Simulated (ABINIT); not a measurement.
# KF (Pm-3m): G0W0 with ABINIT, start to end, part 3 of 3

Wanted: ground state, empty states, screening and self-energy for KF (Pm-3m).

ABINIT 10.8.3; LDA and many-body steps on it, plane waves. Known limits of the many-body steps: not at the basis limit; coarse k mesh.

So far. Step 4 (Empty states on the mesh, 4×4×4 mesh, 44 bands): On this mesh the gap is 5.937 eV. Step 5 (Screening, 4×4×4 mesh, 40 bands, screening to 106.1 eV): Local fields lower ε∞ by 9 %. On a Γ-centred mesh this coarse the value itself is usually too large, while a short band sum pulls it down.

### Step 6. Self-energy, 4×4×4 mesh, 40 bands, screening to 106.1 eV

The self-energy is evaluated for the states that the input lists, and the levels follow from it, in one-shot runs by the linearised quasiparticle equation.

This step: G0W0 on LDA, plane waves, norm-conserving pseudopotentials.

run.abi

```
acell 3*1.0 Angstrom
rprim 
  3.258955000000 0.000000000000 0.000000000000
  0.000000000000 3.258955000000 0.000000000000
  0.000000000000 0.000000000000 3.258955000000
ntypat 2
znucl 19 9
natom 2
typat 1 2
xred 
  0.000000000000 0.000000000000 0.000000000000
  0.500000000000 0.500000000000 0.500000000000
pp_dirpath "pseudos"
pseudos "K.upf, F.upf"
ecut 36
ngkpt 4 4 4
nshiftk 1
shiftk 0 0 0
kptopt 1
chksymbreak 0
istwfk *1
occopt 1
irdwfk 1
optdriver 4
nband 40
gwcalctyp 0
ecutsigx 36
symsigma 1
nkptgw 2
kptgw 
  0.5000000000 0.5000000000 0.0000000000
  0.0000000000 0.0000000000 0.0000000000
bdgw 
  6 10
  6 11
ecuteps 3.9
irdscr 1
ppmodel 1
indata_prefix "in"
outdata_prefix "out"
tmpdata_prefix "tmp"
```

Launch:

```console
> OMP_NUM_THREADS=1 mpirun -n 4 abinit run.abi > log
```

Numbers of over 12 decimals in the logs are rounded to 6 here.

Log:

```text
.Version 10.8.3 of ABINIT. v10.8.2 released Aug 2026.

 Symmetries : space group Pm -3 m (#221); Bravais cP (primitive cubic)
[... echo of the input left out ...]
== DATASET  1 ==================================================================
-   mpi_nproc: 4, omp_nthreads: 1 (-1 if OMP is not activated)

--- !DatasetInfo
iteration_state: {dtset: 1, }
dimensions: {natom: 2, nkpt: 10, mband: 40, nsppol: 1, nspinor: 1, nspden: 1, mpw: 2469, }
cutoff_energies: {ecut:  36.0, pawecutdg:  -1.0, }
electrons: {nelect:   1.60000000E+01, charge:   0.00000000E+00, occopt:   1.00000000E+00, tsmear:   1.00000000E-02, }

 SIGMA: Calculation of the GW corrections

 Based on a program developped by R.W. Godby, V. Olevano, G. Onida, and L. Reining.
 Incorporated in ABINIT by V. Olevano, G.-M. Rignanese, and M. Torrent.
.Using double precision arithmetic ; gwpc =  8

[... cell and pseudopotentials left out ...]
--------------------------------------------------------------------------------

 ==== K-mesh for the wavefunctions ====
 Number of points in the irreducible wedge :    10
[... list of points left out ...]
 Together with 48 symmetry operations and time-reversal symmetry
 yields    64 points in the full Brillouin Zone.

 ==== Q-mesh for screening function ====
 Number of points in the irreducible wedge :    10
[... list of points left out ...]
 Together with 48 symmetry operations and time-reversal symmetry
 yields    64 points in the full Brillouin Zone.

 vcoul_init : cutoff-mode = AUXILIARY_FUNCTION
 q-points for optical limit:   1
     1)      0.000010    0.000020    0.000030
 setmesh: FFT mesh size selected  =    36x   36x   36
          total number of points  =        46656

 Number of electrons calculated from density =   16.0000; Expected =   16.0000
 average of density, n =  0.068500
 r_s =    1.5161
 omega_plasma =   25.2464 [eV]

 === KS Band Gaps ===
  >>>> For spin  1
   Minimum direct gap =   5.9874 [eV], located at k-point      :   0.0000  0.0000  0.0000
   Fundamental gap    =   5.9367 [eV], Top of valence bands at :   0.5000  0.5000  0.0000
                                       Bottom of conduction at :   0.0000  0.0000  0.0000
 SIGMA fundamental parameters:
 PLASMON POLE MODEL  1
 number of plane-waves for SigmaX                 2469
 number of plane-waves for SigmaC and W             81
 number of plane-waves for wavefunctions          2469
 number of bands                                    40
 number of independent spin polarizations            1
 number of spinorial components                      1
 number of k-points in IBZ                          10
 number of q-points in IBZ                          10
 number of symmetry operations                      48
 number of k-points in BZ                           64
 number of q-points in BZ                           64
 number of frequencies for dSigma/dE                 9
 frequency step for dSigma/dE [eV]                0.25
 number of omega for Sigma on real axis              0
 max omega for Sigma on real axis  [eV]           0.00
 zcut for avoiding poles [eV]                     0.10

 EPSILON^-1 parameters (SCR file):
 dimension of the eps^-1 matrix on file             81
 dimension of the eps^-1 matrix used                81
 number of plane-waves for wavefunctions          2469
 number of bands                                    40
 number of q-points in IBZ                          10
 number of frequencies                               2
 number of real frequencies                          1
 number of imag frequencies                          1

 matrix elements of self-energy operator (all in [eV])

 Perturbative Calculation

--- !SelfEnergy_ee
iteration_state: {dtset: 1, }
kpoint     : [   0.500,    0.500,    0.000, ]
spin       : 1
KS_gap     :    8.292
QP_gap     :   13.099
Delta_QP_KS:    4.807
data: !SigmaeeData |
     Band     E0 <VxcDFT>   SigX SigC(E0)      Z dSigC/dE  Sig(E)    E-E0       E
        6   0.146 -20.671 -28.402   4.949   0.811  -0.233 -22.927  -2.256  -2.110
        7   0.146 -20.671 -28.402   4.949   0.811  -0.233 -22.927  -2.256  -2.110
        8   0.768 -21.873 -29.688   5.186   0.808  -0.238 -23.997  -2.125  -1.357
        9   9.060 -11.169  -5.336  -2.813   0.888  -0.126  -8.487   2.682  11.742
       10   9.526 -10.662  -4.631  -2.992   0.888  -0.127  -7.965   2.697  12.224

--- !SelfEnergy_ee
iteration_state: {dtset: 1, }
kpoint     : [   0.000,    0.000,    0.000, ]
spin       : 1
KS_gap     :    5.987
QP_gap     :   10.014
Delta_QP_KS:    4.026
data: !SigmaeeData |
     Band     E0 <VxcDFT>   SigX SigC(E0)      Z dSigC/dE  Sig(E)    E-E0       E
        6   0.717 -21.747 -29.513   5.128   0.809  -0.236 -23.881  -2.134  -1.417
        7   0.717 -21.747 -29.513   5.128   0.809  -0.236 -23.881  -2.134  -1.417
        8   0.717 -21.747 -29.513   5.128   0.809  -0.236 -23.881  -2.134  -1.417
        9   6.705 -10.046  -4.987  -2.930   0.889  -0.125  -8.153   1.893   8.597
       10   8.882 -10.760  -4.750  -2.866   0.889  -0.125  -7.965   2.794  11.676
       11   8.882 -10.760  -4.750  -2.866   0.889  -0.125  -7.965   2.794  11.676

== END DATASET(S) ==============================================================
================================================================================

 -outvars: echo values of variables after computation  --------
           etotal      0.0000000000E+00
            nband          40
             nkpt          10
          spgroup         221
 [... the other variables as echoed above ...]

 Calculation completed.
```

Elapsed: 2.7 s, on 4 MPI ranks of Arm Neoverse V2, shared host; peak memory 0.13 GiB.

Numbers from this step:

- G0W0 gap on the points computed: 9.954 eV
- starting gap on the mesh: 5.937 eV
- k of the valence top: 0.5, 0.5, 0
- k of the conduction bottom: 0, 0, 0
- Z at the valence top: 0.808
- Z at the conduction bottom: 0.889
- least direct G0W0 gap on the computed points: 10.01 eV

The gap on the mesh goes from 5.94 eV to 9.95 eV, a correction of +4.02 eV.

Limits: finite bands, cutoff and mesh; coarse k mesh. v1 is the top filled band, c1 the lowest empty one. The levels before and after the correction (eV, zero at the valence-band top of each column):

```
           conduction bottom  valence top
Kohn-Sham               5.94         0.00
     G0W0               9.95         0.00
```

```
                       level  energy (eV)
Kohn-Sham  (0.5 0.5 0) v3-v2       -0.622
Kohn-Sham     (0.5 0.5 0) v1        0.000
Kohn-Sham     (0.5 0.5 0) c1        8.292
Kohn-Sham     (0.5 0.5 0) c2        8.758
Kohn-Sham            Γ v3-v1       -0.051
Kohn-Sham               Γ c1        5.937
Kohn-Sham            Γ c2-c3        8.114
     G0W0  (0.5 0.5 0) v3-v2       -0.753
     G0W0     (0.5 0.5 0) v1        0.000
     G0W0     (0.5 0.5 0) c1       13.099
     G0W0     (0.5 0.5 0) c2       13.581
     G0W0            Γ v3-v1       -0.060
     G0W0               Γ c1        9.954
     G0W0            Γ c2-c3       13.033
```

### Step 7. Where the time went

Times are wall times on 4 MPI ranks of Arm Neoverse V2, shared host, good to a factor of about two.

```
                          step   time  share  memory (GiB)
                  ground state    5 s   20 %          0.29
bands along the symmetry lines  6.4 s   25 %          0.28
      empty states on the mesh  5.5 s   22 %          0.27
                     screening  5.5 s   22 %          0.47
                   self-energy  2.7 s   11 %          0.13
```

### Step 8. Summary of results

| Item | Value |
| --- | --- |
| LDA gap | 5.94 eV, indirect |
| G0W0 gap on the mesh | 9.95 eV |
| GW settings | 4×4×4 mesh, 40 bands, screening to 106.1 eV, Godby-Needs plasmon pole |
| known limits | not at the basis limit; coarse k mesh |

In words: G0W0 moves the gap on the mesh from 5.94 eV to 9.95 eV (+4.02 eV), with Z of 0.81 and 0.89 at the edges. Local fields lower the RPA ε∞ on this mesh from 2.30 to 2.10; a Γ-centred mesh this coarse tends to raise both, most where the direct gap is narrow, while a short band sum lowers them. Only 2 of the mesh's irreducible points were corrected, so a valley elsewhere could overtake. Bands and cutoff are finite, so the gap is not at the basis limit. The miss can reach some tenths of an eV and take either sign; the mesh is an error of its own. In the G0W0 run levels were corrected at 2 k points alone, so a gap called «on the mesh» is the least over those, and an edge elsewhere would be missed. The 4×4×4 mesh is coarse for this cell, which bears on the long-range parts of exchange and screening.

[Paths, hosts, dates, memory and timing lines, banners, echoed tables and standing remarks are left out of the program output.]

[Logs are printed without paths, hosts, clocks, repeated set-up lines and the standing remarks that a program may print on its own settings, such as how far it seeks lower states.]

[Runs of the session that timed out or met a known fault of the program may be left out.]

[Hosts, paths, dates, database ids (printed as entryN), source tags and the programs' standing remarks are cut or masked in the printed files.]

[G0W0 gaps are taken among the corrected bands and points alone; a level outside them can change the order at an edge.]

[Where the unnamed code stands beside ABINIT at settings called matched, ABINIT's density can come from a denser mesh and the files from another edition; pairs whose starting gaps differed by over 0.03 eV were left out, so agreement reads better than it is.]
